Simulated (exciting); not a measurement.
# SiO2: the O K edge from the Bethe–Salpeter equation, part 2 of 2

How far do the exchange and direct terms reshape the O K edge of SiO2?

exciting sodium; X-ray absorption, core-level Bethe-Salpeter equation, exchange and statically screened direct term, Tamm-Dancoff, all-electron LAPW+lo LDA.

So far. Step 3 (A richer basis for the empty states): Against the first ground state the total energy moves by -7 meV an atom and the gap by 0.00 eV.

## 4. Screening, kernels and BSE for O atom 5

The absorber has nearest neighbours 1 Si at 1.74 Å, 1 Si at 1.78 Å and 1 Si at 1.85 Å (site symmetry 1).

input.xml

```
<input>
  <title>SiO2</title>
  <structure speciespath="." autormt="false" epslat="1.0e-5">
    <crystal>
      <basevect>7.7422079312 0.0000000000 0.0000000000</basevect>
      <basevect>0.0000000000 9.5359359683 0.0000000000</basevect>
      <basevect>0.0000000000 0.0000000000 8.4935630382</basevect>
    </crystal>
    <species speciesfile="Si.xml" rmt="1.851">
      <atom coord="0.5000000000 0.6522000000 0.2500000000"/>
      <atom coord="0.0000000000 0.8478000000 0.7500000000"/>
      <atom coord="0.5000000000 0.3478000000 0.7500000000"/>
      <atom coord="0.0000000000 0.1522000000 0.2500000000"/>
    </species>
    <species speciesfile="O.xml" rmt="1.342">
      <atom coord="0.7336000000 0.3755000000 0.4186000000"/>
      <atom coord="0.7664000000 0.1245000000 0.9186000000"/>
      <atom coord="0.2336000000 0.1245000000 0.5814000000"/>
      <atom coord="0.2664000000 0.3755000000 0.0814000000"/>
      <atom coord="0.2664000000 0.6245000000 0.5814000000"/>
      <atom coord="0.2336000000 0.8755000000 0.0814000000"/>
      <atom coord="0.7664000000 0.8755000000 0.4186000000"/>
      <atom coord="0.7336000000 0.6245000000 0.9186000000"/>
    </species>
  </structure>
  <groundstate do="skip" xctype="LDA_PW" ngridk="4 3 4" rgkmax="6.5" gmaxvr="14" nempty="8" swidth="0.001" maxscl="100" epsengy="1e-5"/>
  <xs xstype="BSE" ngridk="4 3 3" ngridq="4 3 3" vkloff="0.097 0.273 0.493" rgkmax="6.5" nempty="36" gqmax="3" lmaxapwwf="5" lmaxemat="2" broad="0.01654" tevout="true">
    <energywindow intv="18.160 19.777" points="439"/>
    <screening screentype="full" nempty="61"/>
    <BSE xas="true" xasspecies="2" xasatom="1" xasedge="K" bsetype="singlet" nstlxas="1 32"/>
    <qpointset>
      <qpoint>0 0 0</qpoint>
    </qpointset>
    <plan>
      <doonly task="xsgeneigvec"/>
      <doonly task="writepmatxs"/>
      <doonly task="scrgeneigvec"/>
      <doonly task="scrwritepmat"/>
      <doonly task="screen"/>
      <doonly task="scrcoulint"/>
      <doonly task="exccoulint"/>
    </plan>
  </xs>
</input>
```

input.xml for the last start (plan only)

```
  <plan>
    <doonly task="bse"/>
  </plan>
```

Launch:

```
> OMP_NUM_THREADS=1 mpirun -n 2 exciting
> OMP_NUM_THREADS=2 exciting
```

Numbers of over 12 decimals in the logs are rounded to 6 here.

The program printed:

```text
| EXCITING SODIUM started for task xsgeneigvec ( 301)                          =
One-shot GS runs for BSE calculations
One-shot GS runs for k+qmt/2 grids
Info(xsgeneigvec): Generating eigenvectors for Q-point      1
Info(xsgeneigvec): Generation of eigenvectors finished
| EXCITING SODIUM started for task writepmatxs ( 320)                          =
Info(writepmatxs): Momentum matrix elements finished
| EXCITING SODIUM started for task scrgeneigvec ( 401)                         =
One-shot GS runs for BSE calculations
One-shot GS runs for k+qmt/2 grids
Info(xsgeneigvec): Generating eigenvectors for Q-point      1
Using screening GS parameters.
Info(xsgeneigvec): Generation of eigenvectors finished
| EXCITING SODIUM started for task scrwritepmat ( 420)                         =
Info(writepmatxs): Momentum matrix elements finished
Info(scrwritepmat): Momentum matrix elements for screening finished
| EXCITING SODIUM started for task screen ( 430)                               =
Info(screenlauncher): Calculating screening for unshifted q-grid.
Info(screenlauncher): Number of q points:      12
Info(screenlauncher): lowest (partially)  unoccupied state:     33
Info(screenlauncher): highest (partially) occupied state  :     32
Info(screenlauncher): number of occupied states considered:   32
Info(screenlauncher): number of unoccupied states considered:   62
Info(screenlauncher): Starting loop over q-points
Info(screenlauncher): Screening for unshifted q-grid finished
Info(screenlauncher): Screening finished
| EXCITING SODIUM started for task scrcoulint ( 440)                           =
Info(scrcoulintlauncher): Setting up screened Coulomb interaction matrix W.
Info(scrcoulintlauncher): Using momentum transfer vectors from list :   1 to  1
Info(scrcoulintlauncher): Calculating screened Coulomb interaction matrix W
Info(scrcoulintlauncher): Momentum transfer list index: iqmt=  1
Info(scrcoulintlauncher): Momentum transfer: vqmtl=   0.000   0.000   0.000
Info(scrcoulintlauncher): Calculating RR block of W
Info(scrcoulint): Inspecting occupations...
Info(setranges_modxs): Number of non-reduced k-points:       36
Info(setranges_modxs): Number of states considered:       69
Info(setranges_modxs): Number of (partially) occupied states:        2
Info(setranges_modxs): Highest (partially) occupied states:       32
Info(setranges_modxs): Number of (partially) unoccupied states:       37
Info(setranges_modxs): Lowest (partially) unoccupied states:       33
Info(scrcoulint): Selecting transitions...
Info(select_transitions): Inspecting transitions in the  band interval:
  lowest occupied state:   1
  highest occupied state:   2
  lowest unoccupied state:  33
  highest unoccupied state:  64
  Opening gap with a scissor of:      0.000/H      0.000/eV
Info(select_transitions): Number of participating transitions:    2304
Info(scrcoulint): Size of file SCCLI will be about     0.040649 GB
Info(scrcoulint): Using q-grid
Info(scrcoulint): Number of reduced q-points:     12
Info(scrcoulint): Number of non-reduced q-points:     36
Info(scrcoulint): Calculating W(G1,G2,qr) fourier coefficients
Info(scrcoulint): Calculating W matrix elements
Info(scrcoulintlauncher): Screened coulomb interaction finished for iqmt=   1
| EXCITING SODIUM started for task exccoulint ( 441)                           =
Info(exccoulintlauncher): Setting up exchange interaction matrix V.
Info(exccoulintlauncher): Using momentum transfer vectors from list :   1 to  1
Info(exccoulintlauncher):Calculating exchange interaction matrix V
Info(exccoulintlauncher): Momentum transfer list index: iqmt=  1
Info(exccoulintlauncher): Momentum transfer: vqmtl=   0.000   0.000   0.000
Info(exccoulintlauncher): Calculating RR block of V
Info(exccoulint): Inspecting occupations...
Info(setranges_modxs): Number of non-reduced k-points:       36
Info(setranges_modxs): Number of states considered:       69
Info(setranges_modxs): Number of (partially) occupied states:        2
Info(setranges_modxs): Highest (partially) occupied states:       32
Info(setranges_modxs): Number of (partially) unoccupied states:       37
Info(setranges_modxs): Lowest (partially) unoccupied states:       33
Info(exccoulint): Selecting transitions...
Info(select_transitions): Inspecting transitions in the  band interval:
  lowest occupied state:   1
  highest occupied state:   2
  lowest unoccupied state:  33
  highest unoccupied state:  64
  Opening gap with a scissor of:      0.000/H      0.000/eV
Info(select_transitions): Number of participating transitions:    2304
Info(exccoulint): Size of file EXCLI will be about     0.040649 GB
Info(exccoulint): Generating plane wave matrix elements for momentum transfer iqmt=   1
  Timing (in seconds)	   :     629.648
Info(exccoulint): Generating V matrix elements
Info(exccoulint): Zeroing Coulomb potential at G+qmt index:  1
Info(exccoulintlauncher): Exchange interaction finished for iqmt=   1
| EXCITING SODIUM started for task bse ( 445)                                  =
Info(bselauncher): Init time:    0.577461
Info(bselauncher): Setting up and diagonalizing BSE Hamiltonian.
Info(bselauncher): Using momentum transfer vectors from list :   1 to  1
Info(bselauncher): Distributing qmt-points over   1 processes.
Info(bselauncher): BSE type: singlet
Info(bselauncher): Momentum transfer list index: iqmt=  1
Info(bselauncher): Momentum transfer: vqmtl=   0.000   0.000   0.000
Info(bse): Inspecting occupations...
Info(setranges_modxs): Number of non-reduced k-points:       36
Info(setranges_modxs): Number of states considered:       69
Info(setranges_modxs): Number of (partially) occupied states:        2
Info(setranges_modxs): Highest (partially) occupied states:       32
Info(setranges_modxs): Number of (partially) unoccupied states:       37
Info(setranges_modxs): Lowest (partially) unoccupied states:       33
Info(select_transitions): Inspecting transitions in the  band interval:
  lowest occupied state:   1
  highest occupied state:   2
  lowest unoccupied state:  33
  highest unoccupied state:  64
  Opening gap with a scissor of:      0.000/H      0.000/eV
Info(select_transitions): Number of participating transitions:    2304
Info(bse): Selecting transitions...
Info(bse):bsegap (eV):   506.697782
Info(bse): Assembling BSE matrix
  RR/RA blocks of global BSE-Hamiltonian:
  Size of the Hamiltonian:    2304
  Number of k-points:      36
  Distributing matrix to   1 processes
  Local matrix shape   2304 x  2304
Info(bse): max local RAM needed for BSE matrices ~     0.079102 GB
Info(setup_bse_block): Setting up RR part of hamiltonian
Info(setup_bse_block): Singlet spin state
Info(bse): Diagonalizing RR Hamiltonian (TDA)
Info(bse): Invoking Lapack routine ZHEEVR
      2304 eigen solutions found in the interval:
         i1=       1 i2=    2304
Info(bse): Writing excition energies and oscillator strengths to text file.
Info(makespectrum_dist): Making spectrum using formula for coupling with time reversed AR basis.
Info(makespectrum_dist): Using formalism for vanishing momentum transfer.
Info(writederived): Writing quantities derived from the macroscopic dielectric function.
Info(bselauncher): Spectrum finished for iqmt=  1
Info(bselauncher): All done for BSE type singlet
```

Run time: 34 min. Hardware: 2 MPI ranks of Arm Neoverse V1, shared host.

Wall time by task: xsgeneigvec 99 s, writepmatxs 14 s, scrgeneigvec 100 s, scrwritepmat 15 s, screen 9.9 min, scrcoulint 9.6 min, exccoulint 11 min, bse 13 s.

The O K spectrum of O atom 5 (energy from the Kohn–Sham onset, core level to the lowest empty state found on the meshes used, 506.16 eV; the ground-state mesh sets it, and the shifted mesh has its lowest transition 0.54 eV above it; Im ε scaled to the maximum of the singlet run; cut below the end of the band set):

```tsv
E (eV)	isotropic	ε ∥ a	ε ∥ b	ε ∥ c
-4.5	0.02	0.02	0.02	0.03
-4.0	0.03	0.02	0.03	0.03
-3.5	0.03	0.03	0.03	0.04
-3.0	0.05	0.04	0.05	0.05
-2.5	0.06	0.05	0.06	0.07
-2.0	0.09	0.07	0.09	0.11
-1.5	0.16	0.12	0.16	0.20
-1.0	0.33	0.22	0.34	0.44
-0.5	0.81	0.46	0.86	1.11
0.0	0.96	0.90	0.92	1.06
0.5	0.62	0.65	0.58	0.63
1.0	0.50	0.51	0.45	0.54
1.5	0.46	0.43	0.41	0.53
2.0	0.48	0.40	0.46	0.57
2.5	0.55	0.41	0.56	0.68
3.0	0.73	0.56	0.77	0.86
3.5	0.80	0.75	0.83	0.82
4.0	0.73	0.73	0.77	0.69
4.5	0.82	0.85	0.86	0.75
5.0	0.84	0.91	0.87	0.74
5.5	0.75	0.81	0.79	0.66
6.0	0.67	0.73	0.67	0.59
6.5	0.59	0.66	0.56	0.54
7.0	0.49	0.55	0.46	0.47
7.5	0.39	0.45	0.36	0.37
8.0	0.31	0.35	0.29	0.30
8.5	0.23	0.26	0.23	0.21
9.0	0.17	0.18	0.17	0.15
9.5	0.12	0.13	0.12	0.11
10.0	0.10	0.10	0.10	0.09
10.5	0.10	0.11	0.09	0.10
11.0	0.12	0.12	0.11	0.12
```

Maxima (height): -0.2 eV (1.00), 3.4 eV (0.80) and 4.7 eV (0.85).

The Hamiltonian has 2304 rows. The lowest groups of eigenvalues and the brightest ones, on the scale above (the program counts from the shifted mesh's onset, 0.54 eV higher). Core spinors bring spin-forbidden partners, so dark means forbidden by spin or by symmetry, and the shifted mesh splits states that symmetry would keep together:

```tsv
energy (eV)	states within 10 meV	relative strength
-0.943	2	0.029
-0.427	1	dark
-0.384	1	1.00
-0.143	1	dark
-0.124	1	0.37
0.005	2	0.071
0.069	1	0.66
2.773	2	0.083
2.816	2	0.077
3.060	2	0.18
```

## 5. Independent particles

input.xml: that of step 4 with these lines changed.

```diff
@@ -29,3 +29,3 @@
     <screening screentype="full" nempty="61"/>
-    <BSE xas="true" xasspecies="2" xasatom="1" xasedge="K" bsetype="singlet" nstlxas="1 32"/>
+    <BSE xas="true" xasspecies="2" xasatom="1" xasedge="K" bsetype="IP" nstlxas="1 32"/>
     <qpointset>
@@ -34,9 +34,3 @@
     <plan>
-      <doonly task="xsgeneigvec"/>
-      <doonly task="writepmatxs"/>
-      <doonly task="scrgeneigvec"/>
-      <doonly task="scrwritepmat"/>
-      <doonly task="screen"/>
-      <doonly task="scrcoulint"/>
-      <doonly task="exccoulint"/>
+      <doonly task="bse"/>
     </plan>
```

Launch:

```
> OMP_NUM_THREADS=2 exciting
```

The program printed:

```text
| EXCITING SODIUM started for task bse ( 445)                                  =
Info(bselauncher): Init time:    0.577449
Info(bselauncher): Setting up and diagonalizing BSE Hamiltonian.
Info(bselauncher): Using momentum transfer vectors from list :   1 to  1
Info(bselauncher): Distributing qmt-points over   1 processes.
Info(bselauncher): BSE type: IP
Info(bselauncher): Momentum transfer list index: iqmt=  1
Info(bselauncher): Momentum transfer: vqmtl=   0.000   0.000   0.000
Info(bse): Inspecting occupations...
Info(setranges_modxs): Number of non-reduced k-points:       36
[...]
highest unoccupied state:  64
  Opening gap with a scissor of:      0.000/H      0.000/eV
Info(select_transitions): Number of participating transitions:    2304
Info(bse): Selecting transitions...
Info(bse):bsegap (eV):   506.697782
Info(bse): IP requested, nothing much to do
Info(bse): Writing excition energies and oscillator strengths to text file.
Info(makespectrum_dist): Making spectrum using formula for coupling with time reversed AR basis.
Info(makespectrum_dist): Using formalism for vanishing momentum transfer.
Info(writederived): Writing quantities derived from the macroscopic dielectric function.
Info(bselauncher): Spectrum finished for iqmt=  1
Info(bselauncher): All done for BSE type IP
```

It took 1.5 s on 2 threads.

Maxima (height): 2.7 eV (0.31), 4.7 eV (0.35) and 9.6 eV (1.24). The spectrum differs from the singlet run by 100 % r.m.s. Moving the earlier curve by +4.6 eV leaves 42 %. The highest maximum lies at 9.6 eV (1.24), against -0.2 eV (1.00).

## 6. Exchange alone

input.xml: that of step 5 with these lines changed.

```diff
@@ -29,3 +29,3 @@
     <screening screentype="full" nempty="61"/>
-    <BSE xas="true" xasspecies="2" xasatom="1" xasedge="K" bsetype="IP" nstlxas="1 32"/>
+    <BSE xas="true" xasspecies="2" xasatom="1" xasedge="K" bsetype="RPA" nstlxas="1 32"/>
     <qpointset>
```

Launch:

```
> OMP_NUM_THREADS=2 exciting
```

The program printed:

```text
| EXCITING SODIUM started for task bse ( 445)                                  =
Info(bselauncher): Init time:    0.577632
Info(bselauncher): Setting up and diagonalizing BSE Hamiltonian.
Info(bselauncher): Using momentum transfer vectors from list :   1 to  1
Info(bselauncher): Distributing qmt-points over   1 processes.
Info(bselauncher): BSE type: RPA
Info(bselauncher): Momentum transfer list index: iqmt=  1
Info(bselauncher): Momentum transfer: vqmtl=   0.000   0.000   0.000
Info(bse): Inspecting occupations...
Info(setranges_modxs): Number of non-reduced k-points:       36
[...]
Info(setup_bse_block): Setting up RR part of hamiltonian
Info(setup_bse_block): Using RPA approximation
Info(bse): Diagonalizing RR Hamiltonian (TDA)
Info(bse): Invoking Lapack routine ZHEEVR
      2304 eigen solutions found in the interval:
         i1=       1 i2=    2304
Info(bse): Writing excition energies and oscillator strengths to text file.
Info(makespectrum_dist): Making spectrum using formula for coupling with time reversed AR basis.
Info(makespectrum_dist): Using formalism for vanishing momentum transfer.
Info(writederived): Writing quantities derived from the macroscopic dielectric function.
Info(bselauncher): Spectrum finished for iqmt=  1
Info(bselauncher): All done for BSE type RPA
```

Run time: 14 s. Hardware: 2 threads.

Maxima (height): 2.8 eV (0.29), 4.7 eV (0.34) and 9.7 eV (1.28). The spectrum differs from the independent-particle run by 5 % r.m.s.

## 7. Local-field cutoff

Changed against the first singlet run: cutoff of the kernels (bohr⁻¹) from 3 to 2.

input.xml: that of step 6 with these lines changed.

```diff
@@ -26,6 +26,6 @@
   <groundstate do="skip" xctype="LDA_PW" ngridk="4 3 4" rgkmax="6.5" gmaxvr="14" nempty="8" swidth="0.001" maxscl="100" epsengy="1e-5"/>
-  <xs xstype="BSE" ngridk="4 3 3" ngridq="4 3 3" vkloff="0.097 0.273 0.493" rgkmax="6.5" nempty="36" gqmax="3" lmaxapwwf="5" lmaxemat="2" broad="0.01654" tevout="true">
+  <xs xstype="BSE" ngridk="4 3 3" ngridq="4 3 3" vkloff="0.097 0.273 0.493" rgkmax="6.5" nempty="36" gqmax="2" lmaxapwwf="5" lmaxemat="2" broad="0.01654" tevout="true">
     <energywindow intv="18.160 19.777" points="439"/>
     <screening screentype="full" nempty="61"/>
-    <BSE xas="true" xasspecies="2" xasatom="1" xasedge="K" bsetype="RPA" nstlxas="1 32"/>
+    <BSE xas="true" xasspecies="2" xasatom="1" xasedge="K" bsetype="singlet" nstlxas="1 32"/>
     <qpointset>
@@ -34,3 +34,6 @@
     <plan>
-      <doonly task="bse"/>
+      <doonly task="xsgeneigvec"/>
+      <doonly task="screen"/>
+      <doonly task="scrcoulint"/>
+      <doonly task="exccoulint"/>
     </plan>
```

Launch:

```
> OMP_NUM_THREADS=1 mpirun -n 2 exciting
```

The program printed:

```text
| EXCITING SODIUM started for task xsgeneigvec ( 301)                          =
One-shot GS runs for BSE calculations
One-shot GS runs for k+qmt/2 grids
Info(xsgeneigvec): Generating eigenvectors for Q-point      1
Info(xsgeneigvec): Generation of eigenvectors finished
| EXCITING SODIUM started for task screen ( 430)                               =
Info(screenlauncher): Calculating screening for unshifted q-grid.
Info(screenlauncher): Number of q points:      12
Info(screenlauncher): lowest (partially)  unoccupied state:     33
Info(screenlauncher): highest (partially) occupied state  :     32
Info(screenlauncher): number of occupied states considered:   32
Info(screenlauncher): number of unoccupied states considered:   62
Info(screenlauncher): Starting loop over q-points
Info(screenlauncher): Screening for unshifted q-grid finished
Info(screenlauncher): Screening finished
| EXCITING SODIUM started for task scrcoulint ( 440)                           =
Info(scrcoulintlauncher): Setting up screened Coulomb interaction matrix W.
Info(scrcoulintlauncher): Using momentum transfer vectors from list :   1 to  1
Info(scrcoulintlauncher): Calculating screened Coulomb interaction matrix W
Info(scrcoulintlauncher): Momentum transfer list index: iqmt=  1
Info(scrcoulintlauncher): Momentum transfer: vqmtl=   0.000   0.000   0.000
Info(scrcoulintlauncher): Calculating RR block of W
Info(scrcoulint): Inspecting occupations...
Info(setranges_modxs): Number of non-reduced k-points:       36
Info(setranges_modxs): Number of states considered:       69
Info(setranges_modxs): Number of (partially) occupied states:        2
Info(setranges_modxs): Highest (partially) occupied states:       32
Info(setranges_modxs): Number of (partially) unoccupied states:       37
Info(setranges_modxs): Lowest (partially) unoccupied states:       33
Info(scrcoulint): Selecting transitions...
Info(select_transitions): Inspecting transitions in the  band interval:
  lowest occupied state:   1
  highest occupied state:   2
  lowest unoccupied state:  33
  highest unoccupied state:  64
  Opening gap with a scissor of:      0.000/H      0.000/eV
Info(select_transitions): Number of participating transitions:    2304
Info(scrcoulint): Size of file SCCLI will be about     0.040649 GB
Info(scrcoulint): Using q-grid
Info(scrcoulint): Number of reduced q-points:     12
Info(scrcoulint): Number of non-reduced q-points:     36
```

Elapsed: 11 min, on 2 MPI ranks.

The run was cut off at its time limit.

## 8. The levels of theory side by side

```tsv
level	curve passes 0.15 (eV)	highest maximum (eV)	its height
IP	1.4	9.6	1.24
RPA	1.4	9.7	1.28
singlet	-1.5	-0.2	1.00
```

```tsv
E (eV)	IP	RPA	singlet
-4.0	0.01	0.01	0.03
-3.0	0.01	0.01	0.05
-2.0	0.01	0.01	0.09
-1.0	0.02	0.02	0.33
0.0	0.04	0.03	0.96
1.0	0.10	0.09	0.50
2.0	0.27	0.25	0.48
3.0	0.30	0.29	0.73
4.0	0.26	0.25	0.73
5.0	0.34	0.32	0.84
6.0	0.44	0.42	0.67
7.0	0.62	0.59	0.49
8.0	0.83	0.79	0.31
9.0	1.08	1.06	0.17
10.0	1.12	1.20	0.10
11.0	0.42	0.46	0.12
```

## 9. Summary of results

```json
{"absorber and edge": "O K, atom 5", "surroundings": "nearest neighbours 1 Si at 1.74 Å, 1 Si at 1.78 Å and 1 Si at 1.85 Å (site symmetry 1)", "first bright state": "-0.38 eV from the Kohn–Sham onset, on this mesh", "highest maximum": "-0.2 eV", "cost of the BSE run": "34 min on 2 MPI ranks of Arm Neoverse V1, shared host; the last task ran on as many threads"}
```

**Reading.** Is a core exciton bound? Undecided on this mesh: the first bright state (over 5 % of the brightest) lies at -0.38 eV from the Kohn–Sham onset and at -0.92 eV from the lowest bare transition of its own mesh; weaker or dark states reach down to -0.94 eV. Exchange alone changes the independent-particle spectrum by 5 % r.m.s. With 36 k points the binding energies are rough, and fine structure above the first lines is partly noise of the mesh. Exchange and the short-range direct term aren't converged in the kernel cutoff. The zero comes from the unshifted 4×3×4 ground-state mesh; it is exact only where the band minimum lies on that mesh. The Kohn–Sham onset, 506 eV, is no photon energy: the scale needs a rigid shift. No quasiparticle correction widens the gap or stretches the bands. Vibrations and energy-dependent lifetimes are left out. The structure is a published determination, not relaxed.

[Banner, clock and machine lines of the logs are left out without a mark of their own.]

[Logs are printed without paths, hosts, clocks, repeated set-up lines and the standing remarks that a program may print on its own settings, such as how far it seeks lower states.]

[Hosts, paths, dates, database ids (printed as entryN), source tags and the programs' standing remarks are cut or masked in the printed files.]
